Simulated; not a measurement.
# Is Ga (Cmce) a stable metal?, part 2 of 3

Question: is the lattice of Ga (Cmce) stable, and if so, what are its coupling constant and resistivity?

DFT PBE, scalar-relativistic, plane waves, PAW.

So far. Step 2 (Relaxation): The largest force is now 0.0030 eV/Å and the largest stress component 0.042 GPa. The relaxed cell has a, b, c = 4.643, 7.771, 4.512 Å (conventional setting).

**3. Tight relaxation**

Residual forces and stress shift phonon frequencies, so the cell is relaxed again, with tight thresholds and the mesh and smearing of this input.

input.yaml reads:

```yaml
crystal:
  lattice:
    - [2.3215793119, -3.885713571, 0.0]
    - [2.3215793119, 3.885713571, 0.0]
    - [0.0, 0.0, 4.511833755]
  atoms:
    - { symbol: Ga, position: [0.8441825727, 0.1558174273, 0.0822168251] }
    - { symbol: Ga, position: [0.6558174273, 0.3441825727, 0.5822168251] }
    - { symbol: Ga, position: [0.1558174273, 0.8441825727, 0.9177831749] }
    - { symbol: Ga, position: [0.3441825727, 0.6558174273, 0.4177831749] }
kpoints:
  mp_grid: { grid: [8, 8, 6] }
hamiltonian:
  xc: pbe
scf:
  occupations: { method: methfessel_paxton, width: 0.2 }
output:
  forces: true
  stress: true
  eigenvalues: true
relax:
  adjacent_minimum: "off"
  f_tol: 0.001
  max_steps: 60
  cell: { stress_tol: 0.01 }
```

The run is started by

```
dft run input.yaml --threads 8 --pin off --max-ram 16384MiB --backend cpu --events-out ev --progress --plain --runs-dir out
```

Numbers of over 12 decimals in the logs are rounded to 6 here.

The program printed:

```text
[the first part of the log is left out]
  E_vpaw       = -1628.101354  (= ΣTr[D̂ρ^β])
  E_aug_tail   = -0.000453  (compensation charges beyond the density's cutoff)
  E_ewald      = -4967.108535
  E_smearing   = -0.000128  (= −TS)
  E_closure    = 0.000000  (closes the sum)
  Σ components = -15132.071628   (vs F -15132.071628, Δ=0.00e0)
--- Forces (eV/Å), atoms counted from 1 ---
  atom   1  Ga    -0.00000000    -0.00015078    -0.00002018
  atom   2  Ga    -0.00000000     0.00015078    -0.00002018
[...]
P = ⅓ Tr σ = -0.0076 GPa (-0.076 kbar)
--- Band table (eV; the first three rows and the last of 84) ---
[...]
--- Relaxed structure (4 steps of the walk, 4 accepted, 1 SCFs on fresh bases) ---
[...]
cell:  # Å, volume = 81.3585 Å³
    - [2.325312, -3.884927, 0.0]
    - [2.325312, 3.884927, 0.0]
    - [0.0, 0.0, 4.503073]
  atoms:
    - { symbol: Ga, position: [0.844258, 0.155742, 0.082452] }
    - { symbol: Ga, position: [0.655742, 0.344258, 0.582452] }
    - { symbol: Ga, position: [0.155742, 0.844258, 0.917548] }
    - { symbol: Ga, position: [0.344258, 0.655742, 0.417548] }
```

It took 7.5 s on 8 threads of Intel Xeon Platinum 8259CL at 2.50GHz (Skylake/Cascade Lake), shared host; peak memory 0.65 GiB; 53 s of CPU time.

Step by step:

```csv
step,energy less that of the first step (eV),largest force component (eV/Å),pressure (GPa),volume (Å³)
1,0.0000,0.0061,-0.03,81.40
2,0.0000,0.0006,-0.01,81.36
3,-0.0001,0.0014,0.01,81.33
4,-0.0001,0.0002,-0.01,81.36
5,-0.0001,0.0002,-0.01,81.36
```

The log counts 1 steps on a newly chosen plane-wave basis, not all of them marked here; energy and pressure can jump at such steps.

```csv
"conventional cell, symmetrised",before,after,change
a (Å),4.643,4.651,+0.2 %
b (Å),7.771,7.770,-0.0 %
c (Å),4.512,4.503,-0.2 %
volume (Å³/atom),20.35,20.34,-0.1 %
```

The relaxed structure:

```xyz
4
Lattice="2.3253 -3.8849 0.0000 2.3253 3.8849 0.0000 0.0000 0.0000 4.5031" Properties=species:S:1:pos:R:3 pbc="T T T"
Ga    2.3253   -2.6748    0.3713
Ga    2.3253   -1.2101    2.6228
Ga    2.3253    2.6748    4.1318
Ga    2.3253    1.2101    1.8802
```

This step gave:

| Quantity | Value |
| --- | --- |
| pressure | -0.007558 GPa |
| volume per atom | 20.34 Å³ |

The largest force is now 1.5e-4 eV/Å and the largest stress component 0.0081 GPa, small enough for phonons.

**4. Phonons: q 1×1×1, k 4×4×4**

The zone-centre modes are the cheapest first test of the structure; they say nothing on other wavevectors.

input.yaml reads:

```yaml
crystal:
  lattice:
    - [2.325311655, -3.8849266069, 0.0]
    - [2.325311655, 3.8849266069, 0.0]
    - [0.0, 0.0, 4.5030728942]
  atoms:
    - { symbol: Ga, position: [0.8442575387, 0.1557424613, 0.0824522761] }
    - { symbol: Ga, position: [0.6557424613, 0.3442575387, 0.5824522761] }
    - { symbol: Ga, position: [0.1557424613, 0.8442575387, 0.9175477239] }
    - { symbol: Ga, position: [0.3442575387, 0.6557424613, 0.4175477239] }
kpoints:
  mp_grid: { grid: [4, 4, 4] }
hamiltonian:
  xc: pbe
scf:
  occupations: { method: methfessel_paxton, width: 0.2 }
output:
  eigenvalues: true
phonons:
  method: dfpt
  qmesh: [1, 1, 1]
  temperatures: { t_max: 1000, t_step: 50 }
  qpath:
    path:
      - [[0.0, 0.0, 0.0], [-0.5, 0.5, 0.0], [-0.33956467, 0.66043533, 0.0]]
      - [[0.33956467, 0.33956467, 0.0], [0.0, 0.0, 0.0], [0.0, 0.0, 0.5], [0.33956467, 0.33956467, 0.5]]
      - [[-0.33956467, 0.66043533, 0.5], [-0.5, 0.5, 0.5], [-0.5, 0.5, 0.0]]
      - [[0.0, 0.0, 0.0], [0.0, 0.5, 0.0], [0.0, 0.5, 0.5], [0.0, 0.0, 0.5], [-0.5, 0.5, 0.5]]
    npoints: 10
```

The program printed:

```text
zone centre: on kpoints.mp_grid the ground state, and the responses unless they are solved on pairs of k-points, stand on 24 of the mesh's 64 k-points, reduced under 2 symmetry operations, with k and −k counted as one. Each operation leaves every solved displacement unchanged or reverses it
[...]
Crystal: 4 atoms, lattice volume = 81.359 Å³
Basis set: ecut = 420 eV, 1597 PW (Γ), exchange–correlation on 64×64×64 points (8 copies of the dense FFT grid, shifted against one another)
Bands: 32, of which v1, the nominal top of the filled ones, is band 26 counted from 1 (25 counted from 0)
Symmetry: 8 space group operations
k-points: 24 of 64 (irreducible under 2 space group operations, time reversal used)
[...]
SCF iter   1: F=—  HF=-15132.179583 eV  |F-HF|=—  |Δ(HF+E_count)|=         —  Δρ=1.39e-3  dr2=1.59e-3  ethr=1.77e-3  ⟨swp⟩=5.2  Hψ=2688  notcnv=0
[...]
SCF iter  10: F=-15132.178067 eV  HF=-15132.178067 eV  |F-HF|=1.82e-12  |Δ(HF+E_count)|=  1.82e-11  S|Δr|=    0.00e0  Δρ=7.91e-8  dr2=5.89e-12  ethr=1.00e-12  ⟨swp⟩=6.0  Hψ=4290  notcnv=0
SCF 1 converged in 10 iterations: F = -15132.178067 eV  dr2 = 5.89e-12
[...]
phonons: the bands overlap, so this run is a metal and interpolates without the dipole-dipole term. If the crystal is really an insulator or semiconductor, its LO-TO splitting is missing
DFPT response loops at Γ: preconditioner auto → Kerker (q_TF=auto, 2.532 Å⁻¹) (partly filled bands, converged f_vac=0.004); β = 1.00, the filter's whole step (`scf.mixing.beta` (0.50) is not read by the response loops under this deck's `scf.mixing.preconditioner`; to damp them name `kerker` or `kerker_dos`, under which they read `scf.mixing.beta`, and type it under 1.00, their step now; both keys bind the ground state too); Broyden in place of MSR1
SCF converged after 10 iterations
Stability not checked: this state was not tested for a lower state beside it, because cold or Methfessel-Paxton smearing, or corrected tetrahedra, fill the levels in a way that the test cannot read (fill_not_monotonic; see scf.lower_state_search)
Free energy (F): -15132.178067 eV
[...]
Internal energy: -15132.173382 eV  (E = F + TS)
E sigma→0 (E₀):  -15132.176896 eV
Entropy (-TS):   -0.004684 eV (-1.171 meV/atom)
Fermi energy:    8.563587 eV
Step filling:    the computed levels leave a gap of 0.0040 eV = 0.0 smearing widths at the electron count; against every level under it full and every level over it empty, smearing changes F+E_penalty+E_count by -2.921 meV and its σ→0 estimate by -1.750 meV
[...]
--- Band table (eV; the first three rows and the last of 24) ---
  k-point 0: bands = [... 22 lower, 5.1390, 6.3961, 6.8259, 7.8512, 9.3988, 9.4023, 9.5302, 13.4013, ... 2 higher]
  k-point 1: bands = [... 22 lower, 6.8158, 7.2929, 7.4614, 8.1366, 9.1449, 9.5716, 10.1698, 12.1625, ... 2 higher]
  k-point 2: bands = [... 22 lower, 8.0014, 8.0014, 8.5489, 8.5489, 8.5529, 8.5529, 10.6295, 10.6295, ... 2 higher]
  k-point 23: bands = [... 22 lower, 3.3252, 3.3252, 7.3334, 7.3334, 7.4437, 7.4437, 15.3457, 15.3457, ... 2 higher]
--- Phonons (Γ-DFPT): 3 representative perturbations + reference, on 24 of 64 k-points (Σ response iterations 11) ---
  k mesh reduced under 2 symmetry operations, with k and −k counted as one. Each operation leaves every solved displacement unchanged or reverses it
  ASR residual: 3.148e-5 → 0.000e0 eV/Å²; symmetrization residual: 2.205e-6 eV/Å²
  ASR residual per site (eV/Å²): 3.15e-5 3.15e-5 3.15e-5 3.15e-5
  Γ frequencies (cm⁻¹): -42.92 0.00 0.00 0.00 74.01 99.03 112.49 139.49 140.99 158.49 185.14 210.04
--- Phonons (arbitrary-q DFPT): 1 irreducible q on the 1×1×1 mesh ---
  q = [0.0000, 0.0000, 0.0000] (star 1, of the zone-centre solve; hermiticity 8.39e-7, symmetrization 1.27e-13): -42.92 -0.00 -0.00 -0.00 74.01 99.03 112.49 139.49 140.99 158.49 185.14 210.04
  sum rule: each row above includes the acoustic sum rule's correction from the zone centre's row sums; it moved no ω² by more than (0.42 cm⁻¹)²
  mesh force constants: q→R imaginary residual 0.00e0; ASR residual 3.148e-5 → 0.000e0 eV/Å²; symmetrization residual 2.665e-15 eV/Å²
  interpolated dispersion: 114 rows × 12 modes
  density of states and harmonic sums: on the 16×16×14 q-mesh, interpolated from the force constants of a 1×1×1 supercell (no non-analytic term)
  largest difference from the sums on the solved wave vectors: F 7.65e-1 eV, S 1.05e-3 and C_V 2.81e-4 eV/K
  zero-point energy: 0.077916 eV/cell   skipped modes (ω ≤ 0): 473, of them read as no rigid motion or as one in doubt: 470 (7.363e-1 modes/cell left out, lowest -67.33 cm⁻¹)   left out of the sums: 6.14e-2 of the cell's modes: C_V's classical limit lies that fraction below 3 k_B per atom; for a crystal, a wire or a layer, F and S can be off by more, and a phonons.interpolated_qmesh denser along its periods is the remedy for the sampling
```

Elapsed: 4.7 s, on 8 threads; peak memory 0.71 GiB.

No LO-TO term; unit eigenvectors of the mass-weighted matrix. Modes at Γ (negative means imaginary):

```csv
mode,frequency (cm⁻¹),symmetry
1,-42.9,B1g
2,0.0,unnamed
3,0.0,unnamed
4,0.0,unnamed
5,74.0,Ag
6,99.0,B1u
7,112.5,Au
8,139.5,unnamed
9,141.0,unnamed
10,158.5,B2u
11,185.1,B3g
12,210.0,Ag
```

Displacements in mode 1 (-42.9 cm⁻¹), the largest set to 1:
```
Ga1 -1.00  0.00  0.00
Ga2  1.00  0.00  0.00
Ga3  1.00  0.00  0.00
Ga4 -1.00  0.00  0.00
```

Displacements in mode 9 (141.0 cm⁻¹), the largest set to 1:
```
Ga1  1.00  0.00  0.00
Ga2  1.00  0.00  0.00
Ga3 -1.00  0.00  0.00
Ga4 -1.00  0.00  0.00
```

The optical modes at the zone centre lie at -43, 74, 99, 112, 139, 141, 158, 185 and 210 cm⁻¹, the negative ones imaginary.

**5. Coupling and resistivity: q 1×1×1, k 4×4×4, scattering 8×8×8**

A first run on coarse meshes.

input.yaml, as its differences from that of step 4:

```diff
@@ -29 +29,6 @@
     npoints: 10
+  electrical_resistivity:
+    mesh: [8, 8, 8]
+    temperatures: [20.0, 50.0, 80.0, 100.0, 150.0, 200.0, 273.0, 300.0, 400.0, 500.0, 600.0, 800.0]
+  superconductivity: { mesh: [8, 8, 8], eliashberg_equations: false }
+  electron_occupations: "off"
```

The program printed:

```text
[the first part of the log is left out]
  E_kinetic    = 459.630297
  E_local      = -7694.489632  (includes V_loc(G=0)·N_el)
  E_nonlocal   = 1690.420828
  E_hartree    = 3601.522694
  E_xc         = -276.754315
  E_vxc        = -231.925182  (∫ρ·V_xc dr)
  E_paw        = -7945.394266  (= ΣΔE_a)
  E_vpaw       = -1628.128954  (= ΣTr[D̂ρ^β])
  E_aug_tail   = -0.000453  (compensation charges beyond the density's cutoff)
  E_ewald      = -4967.108535
  E_smearing   = -0.004684  (= −TS)
  E_closure    = 0.000000  (closes the sum)
  Σ components = -15132.178067   (vs F -15132.178067, Δ=0.00e0)
--- Band table (eV; the first three rows and the last of 24) ---
  k-point 0: bands = ["-6.4941", "-6.4862", "-6.4740", "-6.4494", "-6.4091", "-6.3971", "-6.3395", "-6.2968", "-6.2843", "-6.2652", "-6.2611", "-6.2446", "-6.2438", "-6.1970", "-6.1950", "-6.1403", "-6.1008", "-6.0672", "-6.0668", "-5.9749", "-2.1886", "4.5035", "5.1390", "6.3961", "6.8259", "7.8512", "9.3988", "9.4023", "9.5302", "13.4013", "13.9647", "14.9026"]
  k-point 1: bands = ["-6.5057", "-6.4617", "-6.4607", "-6.4593", "-6.4118", "-6.3925", "-6.3544", "-6.3256", "-6.3184", "-6.2950", "-6.2451", "-6.2294", "-6.2201", "-6.1890", "-6.1757", "-6.1059", "-6.0984", "-6.0710", "-6.0699", "-5.9919", "-1.7239", "1.9133", "6.8158", "7.2929", "7.4614", "8.1366", "9.1449", "9.5716", "10.1698", "12.1625", "12.2446", "12.8593"]
  k-point 2: bands = ["-6.4753", "-6.4753", "-6.4551", "-6.4551", "-6.4116", "-6.4116", "-6.3686", "-6.3686", "-6.3017", "-6.3017", "-6.2423", "-6.2423", "-6.2074", "-6.2074", "-6.0903", "-6.0903", "-6.0851", "-6.0851", "-6.0504", "-6.0504", "-0.3362", "-0.3362", "8.0014", "8.0014", "8.5489", "8.5489", "8.5529", "8.5529", "10.6295", "10.6295", "12.3194", "12.3194"]
  k-point 23: bands = ["-6.5143", "-6.5143", "-6.4435", "-6.4435", "-6.4254", "-6.4254", "-6.3687", "-6.3687", "-6.2906", "-6.2906", "-6.2009", "-6.2009", "-6.1753", "-6.1753", "-6.1484", "-6.1484", "-6.0855", "-6.0855", "-6.0328", "-6.0328", "1.2413", "1.2413", "3.3252", "3.3252", "7.3334", "7.3334", "7.4437", "7.4437", "15.3457", "15.3457", "16.0509", "16.0509"]
--- Phonons (Γ-DFPT): 3 representative perturbations + reference, on 24 of 64 k-points (Σ response iterations 15) ---
  k mesh reduced under 2 symmetry operations, with k and −k counted as one. Each operation leaves every solved displacement unchanged or reverses it
  ASR residual: 2.169e-5 → 0.000e0 eV/Å²; symmetrization residual: 3.987e-8 eV/Å²
  ASR residual per site (eV/Å²): 2.17e-5 2.17e-5 2.17e-5 2.17e-5
  Γ frequencies (cm⁻¹): -42.92 0.00 0.00 0.00 74.01 99.03 112.49 139.49 140.99 158.49 185.14 210.04
--- Phonons (arbitrary-q DFPT): 1 irreducible q on the 1×1×1 mesh ---
  q = [0.0000, 0.0000, 0.0000] (star 1, of the zone-centre solve; hermiticity 1.52e-8, symmetrization 1.27e-13): -42.92 -0.00 -0.00 -0.00 74.01 99.03 112.49 139.49 140.99 158.49 185.14 210.04
  sum rule: each row above includes the acoustic sum rule's correction from the zone centre's row sums; it moved no ω² by more than (0.29 cm⁻¹)²
  mesh force constants: q→R imaginary residual 0.00e0; ASR residual 2.169e-5 → 0.000e0 eV/Å²; symmetrization residual 2.665e-15 eV/Å²
  interpolated dispersion: 114 rows × 12 modes
  density of states and harmonic sums: on the 16×16×14 q-mesh, interpolated from the force constants of a 1×1×1 supercell (no non-analytic term)
  largest difference from the sums on the solved wave vectors: F 7.65e-1 eV, S 1.05e-3 and C_V 2.81e-4 eV/K
  zero-point energy: 0.077916 eV/cell   skipped modes (ω ≤ 0): 473, of them read as no rigid motion or as one in doubt: 470 (7.363e-1 modes/cell left out, lowest -67.33 cm⁻¹)   left out of the sums: 6.14e-2 of the cell's modes: C_V's classical limit lies that fraction below 3 k_B per atom; for a crystal, a wire or a layer, F and S can be off by more, and a phonons.interpolated_qmesh denser along its periods is the remedy for the sampling
Error: electrical resistivity: the mode of lowest frequency at the wavevector [-0.5000, -0.5000, 0.0000] is imaginary, -67.33 cm⁻¹ (written negative): the force constants describe an unstable lattice; relax the structure, enlarge phonons.supercell (under dfpt, kpoints.mp_grid), or, with a block electrical_resistivity or superconductivity, name a file of force constants under which the crystal is stable (phonons.electron_phonon_force_constants)
The harmonic force constants that this run solved are whole in <dir>
```

Run time: 5.6 s. Hardware: 8 threads; peak memory 0.72 GiB.

The run ended with an error.

The program's message: “electrical resistivity: the mode of lowest frequency at the wavevector [-0.5000, -0.5000, 0.0000] is imaginary, -67.33 cm⁻¹ (written negative): the force constants describe an unstable lattice; relax …”

The run stops because a mode is imaginary on the scattering mesh, where no scattering rate is defined; denser k meshes, other smearings and, between solved wavevectors, finer q meshes show whether the instability is real.

[end of part 2 of 3]

[Logs are printed without paths, hosts, clocks, repeated set-up lines and the standing remarks that a program may print on its own settings, such as how far it seeks lower states.]

[Hosts, paths, dates, database ids (printed as entryN), source tags and the programs' standing remarks are cut or masked in the printed files.]
